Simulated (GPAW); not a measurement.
# Core-hole calculation of the F K edge in TlF (Fmmm)

What does one-electron theory with a core hole give for the F K edge of TlF (Fmmm)?

Calculated with GPAW 26.7.0; X-ray absorption from dipole matrix elements to empty bands, plane-wave PAW revPBE, without spin-orbit coupling.

The database entry behind the starting cell is an old determination (1935), so it need not match the best structure at ambient conditions.

## 1. The starting structure

Symmetry: Fmmm, No. 69, orthorhombic system. Conventional cell: a = 5.180 Å, b = 5.495 Å, c = 6.080 Å, α = 90.00°, β = 90.00°, γ = 90.00°. Nearest to Tl lie 2 F at 2.59 Å. Nearest to F lie 2 Tl at 2.59 Å. Farther neighbours and most contacts between anions are not listed.

## 2. Ground state of the crystal

The ground state comes first: it tells whether the system has a gap, which decides how the excited electron is treated.

File scf.py:

```python
import numpy as np
from ase import Atoms
from ase.parallel import parprint, paropen
from gpaw import GPAW, PW, FermiDirac, Mixer, MixerDif, setup_paths
from gpaw.test import gen
setup_paths.insert(0, '.')
gen('F', name='nch1s', xcname='revPBE', corehole=(1, 0, 0), write_xml=True)
from gpaw.mpi import world
world.barrier()

atoms = Atoms('TlF',
    cell=[[0, 2.7475, 3.04],
     [2.59, 0, 3.04],
     [2.59, 2.7475, 0]],
    scaled_positions=[[0, 0, 0],
     [0.5, 0.5, 0.5]],
    pbc=True)
atoms.calc = calc = GPAW(legacy_gpaw=True, mode=PW(500), xc='revPBE', setups={1: 'nch1s'},
    kpts={'size': (8, 8, 8), 'gamma': True}, occupations=FermiDirac(0.05),
    charge=0, mixer=Mixer(0.1, 5, 50), maxiter=150,
    convergence={'density': 0.0001}, txt='scf.txt')
energy = atoms.get_potential_energy() + calc.get_reference_energy()
ef = calc.get_fermi_level()
out = dict(energy=energy, fermi=ef, forces=atoms.get_forces().tolist())
parprint(f'all-electron energy {energy:.4f} eV, Fermi level {ef:.4f} eV')
ev = np.array([[calc.get_eigenvalues(k, s) for k in range(len(calc.get_ibz_k_points()))] for s in range(calc.get_number_of_spins())])
out['homo'], out['lumo'], out['counts'] = ev[ev < ef].max(), ev[ev > ef].min(), sorted(set((ev < ef).sum((0, 2)).tolist()))
out['filled'] = (ev[:, 0] < ef).sum(1).tolist()
import json
with paropen('out.json', 'w') as f:
    json.dump(out, f)
```

On the command line:

```sh
$ OMP_NUM_THREADS=1 mpirun -n 4 gpaw python scf.py
```

Numbers of over 12 decimals in the logs are rounded to 6 here.

What it wrote:

```text
Input parameters:
  convergence: {density: 0.0001}
  kpts: {gamma: True,
         size: (8, 8, 8)}
  maxiter: 150
  mixer: {backend: pulay,
          beta: 0.1,
          method: separate,
          nmaxold: 5,
          weight: 50}
  mode: {ecut: 500.0,
         name: pw}
  occupations: {fixmagmom: False,
                name: fermi-dirac,
                width: 0.05}
  setups: {1: nch1s}
  xc: revPBE

Initialize ...

[... PAW data sets ...]

Reference energy: -552771.729008  # eV

Spin-paired calculation

[... convergence settings ...]
Symmetries present (total): 8
  [... symmetry matrices ...]

512 k-points: 8 x 8 x 8 Monkhorst-Pack grid + [1/16,1/16,1/16]
95 k-points in the irreducible part of the Brillouin zone
       k-points in crystal coordinates                weights
   0:     0.00000000    0.00000000    0.00000000          1/512
   1:     0.00000000    0.12500000    0.12500000          2/512
   2:     0.00000000    0.25000000    0.25000000          2/512
   3:     0.00000000    0.37500000    0.37500000          2/512
   4:     0.00000000    0.50000000    0.50000000          1/512
   5:     0.12500000   -0.37500000    0.50000000          2/512
   6:     0.12500000    0.00000000    0.12500000          2/512
   7:     0.12500000    0.12500000    0.00000000          2/512
   8:     0.12500000    0.12500000    0.12500000          8/512
   9:     0.12500000    0.12500000    0.25000000          4/512
          ...
  94:     0.50000000    0.50000000    0.50000000          4/512

Wave functions: Plane wave expansion
  Cutoff energy: 500.000 eV
  Number of coefficients (min, max): 1080, 1114
  Pulay-stress correction: 0.000000 eV/Ang^3 (de/decut=0.000000)
  Using FFTW library
  Wavefunction extrapolation:
    Improved wavefunction reuse through dual PAW basis

Occupation numbers: Fermi-Dirac:
  width: 0.0500  # eV

Eigensolver
   Davidson(niter=2)

Densities:
  Coarse grid: 24*24*24 grid
  Fine grid: 48*48*48 grid
  Total Charge: 0.000000

Density mixing:
  Method: separate
  Backend: pulay
  Linear mixing parameter: 0.1
  old densities: 5
  Width of damping distribution: 1.1
  Damping of long wavelength oscillations: 50

[... Hamiltonian set-up ...]
Number of atoms: 2
Number of atomic orbitals: 13
Number of bands in calculation: 13
Number of valence electrons: 20
Bands to converge: occupied

... initialized

Initializing position-dependent things.

Density initialized from atomic densities
Creating initial wave functions:
  13 bands from LCAO basis set

               F

       Tl

Atomic positions and initial magnetic moments

Positions:
   0 Tl     0.000000    0.000000    0.000000    ( 0.0000,  0.0000,  0.0000)
   1 F      2.590000    2.747500    3.040000    ( 0.0000,  0.0000,  0.0000)

Unit cell:
           periodic     x           y           z      points  spacing
  1. axis:    yes    0.000000    2.747500    3.040000    24     0.1335
  2. axis:    yes    2.590000    0.000000    3.040000    24     0.1335
  3. axis:    yes    2.590000    2.747500    0.000000    24     0.1335

  Lengths:   4.097604   3.993708   3.775825
  Angles:   63.586403  60.797150  55.616447

Effective grid spacing dv^(1/3) = 0.1463

iter:   1    -7.933615
iter:   2    -7.401893   -1.34  -1.25
iter:   3    -6.919116   -0.84  -1.34
iter:   4    -6.955726   -2.05  -1.58
iter:   5    -6.898780   -2.08  -1.73
iter:   6    -6.905784   -2.29  -2.54
iter:   7    -6.900007c  -2.63  -2.28
iter:   8    -6.900994c  -3.27  -2.74
iter:   9    -6.899484c  -3.44  -2.66
iter:  10    -6.899472c  -5.69  -3.63
iter:  11    -6.899474c  -6.00  -4.06c
iter:  12    -6.899474c  -6.63  -4.00c
iter:  13    -6.899474c  -7.15  -4.43c
iter:  14    -6.899474c  -7.29  -4.43c
iter:  15    -6.899474c  -8.14c -4.91c

Converged after 15 iterations.

Dipole moment: (-0.000000, -0.000000, -0.000000) |e|*Ang

Energy contributions relative to reference atoms: (reference = -552771.729008)

Kinetic:        +20.450295
Potential:      -19.810299
External:        +0.000000
XC:              -7.803695
Entropy (-ST):   -0.000000
Local:           +0.264225
SIC:             +0.000000
--------------------------
Free energy:     -6.899474
Extrapolated:    -6.899474

Showing only first 2 kpts
 Kpt  Band  Eigenvalues  Occupancy
  0     8      0.64562    2.00000
  0     9      0.82938    2.00000
  0    10     12.02844    0.00000
  0    11     13.31213    0.00000

  1     8      0.81546    2.00000
  1     9      1.26304    2.00000
  1    10     11.30000    0.00000
  1    11     12.12528    0.00000

Fermi level: 4.47062

Gap: 1.980 eV
Transition (v -> c):
  (s=0, k=94, n=9, [0.50, 0.50, 0.50]) -> (s=0, k=94, n=10, [0.50, 0.50, 0.50])
No difference between direct/indirect transitions

Forces in eV/Ang:
  0 Tl    0.00000    0.00000    0.00000
  1 F     0.00000    0.00000    0.00000
Scalar-relativistic atomic revPBE calculation for F (Fluorine, Z=9)
Core hole in 1s state (1s occupation: 2.0)
300 radial gridpoints.
|------------------------------------------------|
|------------------------------------------------|
[... the atom generator's iteration count ...]

Energy contributions:
-------------------------
Kinetic:      +99.714576
XC:           -10.281893
Potential:   -189.237499
-------------------------
Total:        -99.804817

state      eigenvalue         ekin         rmax
-----------------------------------------------
1s^2.0 :   -24.387643    37.275528        0.114
2s^2.0 :    -1.099999     4.184297        0.764
2p^5.0 :    -0.405820     3.358985        0.709
-----------------------------------------------
(units: Bohr and Hartree)

Generating PAW setup
Kinetic energy of the core from tauc = 74.626399
Cutoffs:
rc(s)=1.200
rc(p)=1.200
rc(d)=1.200
rc(vbar)=1.080
rc(comp)=1.200
rc(nct)=1.200

Kinetic energy of the core states: 74.551055
Charge: 0.0
Core electrons: 2.0
Valence electrons: 7.0
Pseudo-core charge: 0.000366
Shape function alpha=6.944
Pseudo-electron charge 6.030126
state    eigenvalue         norm
--------------------------------
2s(2) :    -1.099999     1.064519
*s    :    -0.099999
2p(5) :    -0.405820     0.780145
*p    :     0.594180
*d    :     0.000000
--------------------------------

Diagonalizing with gridspacing h=0.050

state   all-electron     PAW
-------------------------------
2s:      -1.099999    -1.101695
2p:      -0.405820    -0.407941
*d:                    0.050828
*f:                    0.078117
-------------------------------
<dir> UserWarning: Initial realspace grid (24,21,20) inconsistent with symmetries.
  warnings.warn(
<dir> UserWarning: Using symmetrized grid: (24,24,24).

  warnings.warn('Using symmetrized grid: ({},{},{}).\n'.format(*N_c))
<dir> UserWarning: Initial realspace grid (24,21,20) inconsistent with symmetries.
  warnings.warn(
<dir> UserWarning: Initial realspace grid (24,21,20) inconsistent with symmetries.
  warnings.warn(
<dir> UserWarning: Initial realspace grid (24,21,20) inconsistent with symmetries.
  warnings.warn(
<dir> UserWarning: Using symmetrized grid: (24,24,24).

  warnings.warn('Using symmetrized grid: ({},{},{}).\n'.format(*N_c))
<dir> UserWarning: Using symmetrized grid: (24,24,24).

  warnings.warn('Using symmetrized grid: ({},{},{}).\n'.format(*N_c))
<dir> UserWarning: Using symmetrized grid: (24,24,24).

  warnings.warn('Using symmetrized grid: ({},{},{}).\n'.format(*N_c))
all-electron energy -552778.6285 eV, Fermi level 4.4706 eV
```

Wall time 10 s (4 MPI ranks of Arm Neoverse V2, shared host); peak memory 0.18 GiB.

The mesh shows a gap of 1.98 eV, so the hole is first treated in a charged cell, without the excited electron.

## 3. Spectrum without a core hole, F atom 2

This cheap baseline ignores the attraction of the hole: it shows the absorber's empty states as they are in the ground state. The data set with a hole of occupation 0 only carries the core orbital.

The absorber has 2 Tl at 2.59 Å, 2 Tl at 2.75 Å and 2 Tl at 3.04 Å (distorted octahedral, site symmetry mmm).

File xas.py:

```python
import numpy as np
from ase import Atoms
from ase.parallel import parprint, paropen
from gpaw import GPAW, PW, FermiDirac, Mixer, MixerDif, setup_paths
from gpaw.test import gen
setup_paths.insert(0, '.')
gen('F', name='nch1s', xcname='revPBE', corehole=(1, 0, 0), write_xml=True)
from gpaw.mpi import world
world.barrier()

atoms = Atoms('TlF',
    cell=[[0, 2.7475, 3.04],
     [2.59, 0, 3.04],
     [2.59, 2.7475, 0]],
    scaled_positions=[[0, 0, 0],
     [0.5, 0.5, 0.5]],
    pbc=True)
atoms.calc = calc = GPAW(legacy_gpaw=True, mode=PW(500), xc='revPBE', setups={1: 'nch1s'},
    kpts={'size': (8, 8, 8), 'gamma': True}, occupations=FermiDirac(0.02),
    charge=0, mixer=Mixer(0.1, 5, 50), maxiter=150,
    convergence={'density': 0.0001}, txt='scf.txt')
energy = atoms.get_potential_energy() + calc.get_reference_energy()
ef = calc.get_fermi_level()
out = dict(energy=energy, fermi=ef, forces=atoms.get_forces().tolist())
parprint(f'all-electron energy {energy:.4f} eV, Fermi level {ef:.4f} eV')
ev = np.array([[calc.get_eigenvalues(k, s) for k in range(len(calc.get_ibz_k_points()))] for s in range(calc.get_number_of_spins())])
out['homo'], out['lumo'], out['counts'] = ev[ev < ef].max(), ev[ev > ef].min(), sorted(set((ev < ef).sum((0, 2)).tolist()))
out['filled'] = (ev[:, 0] < ef).sum(1).tolist()

from ase.units import Ha
from gpaw.xas import dipole_matrix_elements
nb = int(calc.get_number_of_electrons() / 2) + 29
top = nb
nscf = calc.fixed_density(kpts={'size': (7, 7, 7), 'gamma': True},
    convergence={'eigenstates': 1.0}, txt='nscf.txt')
nscf.diagonalize_full_hamiltonian(nbands=nb)
cell = atoms.cell.array
ops = [cell.T @ U.T @ np.linalg.inv(cell.T) for U in nscf.wfs.kd.symmetry.op_scc]
filled = [10]  # bands filled in the ground state, by spin
E = np.arange(-25, 34, 0.1)
fwhm = np.interp(E, [4, 25], [0.9, 3.5])
Y, X, zero, highest = 0, 0, 1e9, 1e9
for spin in range(nscf.get_number_of_spins()):
    wfs = nscf.wfs
    A = dipole_matrix_elements(wfs.setups[1])
    eps = np.zeros((wfs.kd.nibzkpts, nb))
    d = np.zeros((3, A.shape[1], wfs.kd.nibzkpts, nb), complex)
    for kpt in wfs.kpt_u:
        if kpt.s == spin and 1 in kpt.P_ani:
            eps[kpt.k] = kpt.eps_n * Ha
            d[:, :, kpt.k] = (kpt.weight * wfs.nspins / 2) ** 0.5 * np.inner(A, kpt.P_ani[1])
    world.sum(eps)
    world.sum(d)
    T = np.einsum('amkn,bmkn->abkn', d, d.conj()).real
    T = sum(np.einsum('ai,ijkn,bj->abkn', R, T, R) for R in ops) / len(ops)
    empty = np.ones_like(eps, bool) & (np.arange(nb) >= filled[spin])
    zero, highest = min(zero, eps[empty].min()), min(highest, eps[:, top - 1].min())
    lines = [(eps, T, empty)] if spin == 0 else lines + [(eps, T, empty)]
for eps, T, empty in lines:
    f = np.einsum('aakn->akn', T).reshape(3, -1)
    x = eps.ravel() - zero
    w = np.interp(x, E, fwhm) / 2.35482
    g = np.exp(-0.5 * ((E[:, None] - x) / w) ** 2) / (w * (2 * np.pi) ** 0.5)
    Y = Y + (f * empty.ravel()) @ g.T
    X = X + (f * ~empty.ravel()) @ g.T
out.update(E=E.round(2).tolist(), xas=Y.tolist(), xes=X.tolist(), zero=zero, valid=highest - zero, nk=len(eps), nb=nb)
for i in range(0, len(E), 10):
    parprint(f'{E[i]:7.2f}', *(f'{v:10.3e}' for v in Y[:, i]))
import json
with paropen('out.json', 'w') as f:
    json.dump(out, f)
```

On the command line:

```sh
$ OMP_NUM_THREADS=1 mpirun -n 4 gpaw python xas.py
```

What it wrote:

```text
Input parameters:
  convergence: {density: 0.0001}
  kpts: {gamma: True,
         size: (8, 8, 8)}
  maxiter: 150
  mixer: {backend: pulay,
          beta: 0.1,
          method: separate,
          nmaxold: 5,
          weight: 50}
  mode: {ecut: 500.0,
         name: pw}
  occupations: {fixmagmom: False,
                name: fermi-dirac,
                width: 0.02}
  setups: {1: nch1s}
  xc: revPBE

Initialize ...

[...]
warnings.warn('Using symmetrized grid: ({},{},{}).\n'.format(*N_c))
<dir> UserWarning: Using symmetrized grid: (24,24,24).

  warnings.warn('Using symmetrized grid: ({},{},{}).\n'.format(*N_c))
<dir> UserWarning: Using symmetrized grid: (24,24,24).

  warnings.warn('Using symmetrized grid: ({},{},{}).\n'.format(*N_c))
all-electron energy -552778.6285 eV, Fermi level 3.9375 eV
[...]
32.00  3.273e-05  3.119e-05  4.924e-05
  33.00  3.329e-05  3.709e-05  4.860e-05
[key lines of the parts left out:]
Converged after 15 iterations.
Dipole moment: (-0.000000, -0.000000, -0.000000) |e|*Ang
Free energy:     -6.899474
Fermi level: 3.93750
```

Elapsed: 58 s, on 4 MPI ranks; peak memory 0.35 GiB; 3.9 min of CPU time.

The F K spectrum, F atom 2, no core hole (energy from the lowest empty level; intensity scaled to a mean of 1 over the first 20 eV; polarised curves are means over the symmetry-equivalent atoms):

| E (eV) | isotropic | ε ∥ x | ε ∥ y | ε ∥ z |
| --- | --- | --- | --- | --- |
| -2.0 | 0.00 | 0.00 | 0.00 | 0.00 |
| -1.0 | 0.00 | 0.00 | 0.00 | 0.00 |
| 0.0 | 0.21 | 0.20 | 0.17 | 0.25 |
| 1.0 | 1.73 | 0.85 | 1.16 | 3.17 |
| 2.0 | 1.64 | 1.54 | 2.23 | 1.16 |
| 3.0 | 1.63 | 1.80 | 1.64 | 1.45 |
| 4.0 | 1.84 | 2.13 | 2.34 | 1.05 |
| 5.0 | 1.32 | 2.36 | 1.19 | 0.42 |
| 6.0 | 0.59 | 1.20 | 0.52 | 0.05 |
| 7.0 | 0.17 | 0.38 | 0.13 | 0.01 |
| 8.0 | 0.12 | 0.18 | 0.08 | 0.10 |
| 9.0 | 0.22 | 0.15 | 0.11 | 0.41 |
| 10.0 | 0.36 | 0.19 | 0.19 | 0.71 |
| 11.0 | 0.59 | 0.25 | 0.37 | 1.14 |
| 12.0 | 0.88 | 0.39 | 0.72 | 1.54 |
| 13.0 | 1.08 | 0.53 | 1.08 | 1.63 |
| 14.0 | 1.27 | 0.81 | 1.44 | 1.58 |
| 15.0 | 1.56 | 1.33 | 1.73 | 1.61 |
| 16.0 | 1.60 | 1.69 | 1.52 | 1.60 |
| 17.0 | 1.23 | 1.39 | 1.09 | 1.22 |
| 18.0 | 0.87 | 0.89 | 0.96 | 0.75 |
| 19.0 | 0.76 | 0.76 | 0.97 | 0.54 |
| 20.0 | 0.88 | 0.97 | 1.05 | 0.60 |
| 21.0 | 1.04 | 1.21 | 1.17 | 0.74 |
| 22.0 | 1.07 | 1.28 | 1.18 | 0.76 |
| 23.0 | 0.97 | 1.18 | 1.08 | 0.66 |
| 24.0 | 0.85 | 1.06 | 0.94 | 0.55 |
| 25.0 | 0.78 | 1.01 | 0.81 | 0.53 |
| 26.0 | 0.77 | 1.01 | 0.71 | 0.60 |
| 27.0 | 0.81 | 1.00 | 0.68 | 0.75 |
| 28.0 | 0.83 | 0.92 | 0.68 | 0.90 |
| 29.0 | 0.81 | 0.81 | 0.65 | 0.98 |
| 30.0 | 0.80 | 0.74 | 0.61 | 1.04 |
| 31.0 | 0.83 | 0.75 | 0.63 | 1.12 |
| 32.0 | 0.90 | 0.78 | 0.75 | 1.18 |

Main maxima below 24 eV (height): 1.2 eV (1.82), 4.1 eV (1.85), 15.6 eV (1.65) and 21.7 eV (1.08). A K edge sees empty p states on the absorber.

The same matrix elements for filled bands give the F K emission of F atom 2 (ground-state approximation; energy from the lowest empty level, largest value 1):

| E (eV) | emission |
| --- | --- |
| -24.00 | 0.00 |
| -23.25 | 0.00 |
| -22.50 | 0.00 |
| -21.75 | 0.00 |
| -21.00 | 0.00 |
| -20.25 | 0.00 |
| -19.50 | 0.00 |
| -18.75 | 0.00 |
| -18.00 | 0.00 |
| -17.25 | 0.00 |
| -16.50 | 0.00 |
| -15.75 | 0.00 |
| -15.00 | 0.00 |
| -14.25 | 0.00 |
| -13.50 | 0.00 |
| -12.75 | 0.00 |
| -12.00 | 0.01 |
| -11.25 | 0.00 |
| -10.50 | 0.00 |
| -9.75 | 0.00 |
| -9.00 | 0.00 |
| -8.25 | 0.02 |
| -7.50 | 0.14 |
| -6.75 | 0.13 |
| -6.00 | 0.35 |
| -5.25 | 0.99 |
| -4.50 | 0.32 |
| -3.75 | 0.19 |
| -3.00 | 0.21 |
| -2.25 | 0.05 |
| -1.50 | 0.00 |
| -0.75 | 0.00 |
| 0.00 | 0.00 |
| 0.75 | 0.00 |
| 1.50 | 0.00 |
| 2.25 | 0.00 |
| 3.00 | 0.00 |

Emission maxima: -5.2 eV (1.00) and -3.2 eV (0.23).

## 4. Supercell without a hole, the energy reference

The photon energy needs a difference of total energies, so the cell and mesh of the coming hole run are first run without a hole.

Changes to scf.py since step 2:

```diff
@@ -10,11 +10,21 @@
 
-atoms = Atoms('TlF',
-    cell=[[0, 2.7475, 3.04],
-     [2.59, 0, 3.04],
-     [2.59, 2.7475, 0]],
+atoms = Atoms('Tl6F6',
+    cell=[[-5.18, 2.7475, -3.04],
+     [2.59, -5.495, -3.04],
+     [-2.59, -2.7475, 6.08]],
     scaled_positions=[[0, 0, 0],
-     [0.5, 0.5, 0.5]],
+     [0.33333333, 0.66666667, 0],
+     [0.66666667, 0.33333333, 0],
+     [0.5, 0.5, 0.5],
+     [0.16666667, 0.83333333, 0.5],
+     [0.83333333, 0.16666667, 0.5],
+     [0.25, 0.25, 0.75],
+     [0.58333333, 0.91666667, 0.75],
+     [0.91666667, 0.58333333, 0.75],
+     [0.75, 0.75, 0.25],
+     [0.41666667, 0.08333333, 0.25],
+     [0.08333333, 0.41666667, 0.25]],
     pbc=True)
-atoms.calc = calc = GPAW(legacy_gpaw=True, mode=PW(500), xc='revPBE', setups={1: 'nch1s'},
-    kpts={'size': (8, 8, 8), 'gamma': True}, occupations=FermiDirac(0.05),
+atoms.calc = calc = GPAW(legacy_gpaw=True, mode=PW(500), xc='revPBE', setups={6: 'nch1s'},
+    kpts={'size': (4, 3, 3), 'gamma': True}, occupations=FermiDirac(0.02),
     charge=0, mixer=Mixer(0.1, 5, 50), maxiter=150,
```

On the command line:

```sh
$ OMP_NUM_THREADS=1 mpirun -n 4 gpaw python scf.py
```

What it wrote:

```text
Input parameters:
  convergence: {density: 0.0001}
  kpts: {gamma: True,
         size: (4, 3, 3)}
  maxiter: 150
  mixer: {backend: pulay,
          beta: 0.1,
          method: separate,
          nmaxold: 5,
          weight: 50}
  mode: {ecut: 500.0,
         name: pw}
  occupations: {fixmagmom: False,
                name: fermi-dirac,
                width: 0.02}
  setups: {6: nch1s}
  xc: revPBE

Initialize ...

[...]
2s(2) :    -1.099999     1.064519
*s    :    -0.099999
2p(5) :    -0.405820     0.780145
*p    :     0.594180
*d    :     0.000000
--------------------------------

Diagonalizing with gridspacing h=0.050

state   all-electron     PAW
-------------------------------
2s:      -1.099999    -1.101695
2p:      -0.405820    -0.407941
*d:                    0.050828
*f:                    0.078117
-------------------------------
all-electron energy -3316671.8061 eV, Fermi level 4.6141 eV
[key lines of the parts left out:]
Converged after 14 iterations.
Dipole moment: (-0.000000, -0.000000, 0.000000) |e|*Ang
Free energy:    -41.432907
Fermi level: 4.61407
```

It took 58 s on 4 MPI ranks; peak memory 0.33 GiB; 3.9 min of CPU time.

Reference energy: -3316671.806 eV with the cores included.

(Part 1 of 3 ends here.)

[Banner, clock and machine lines of the logs are left out without a mark of their own.]

[Logs are printed without paths, hosts, clocks, repeated set-up lines and the standing remarks that a program may print on its own settings, such as how far it seeks lower states.]

[Hosts, paths, dates, database ids (printed as entryN), source tags and the programs' standing remarks are cut or masked in the printed files.]

[Lists of maxima count a maximum above −3 eV only where it reaches 4 % of the highest in the window and stands out from its surroundings by 2 % of it (1.5 % where it reaches 55 %); shoulders and weaker maxima are passed over, and of the rest the first, up to two pre-edge ones and the few strongest are named.]
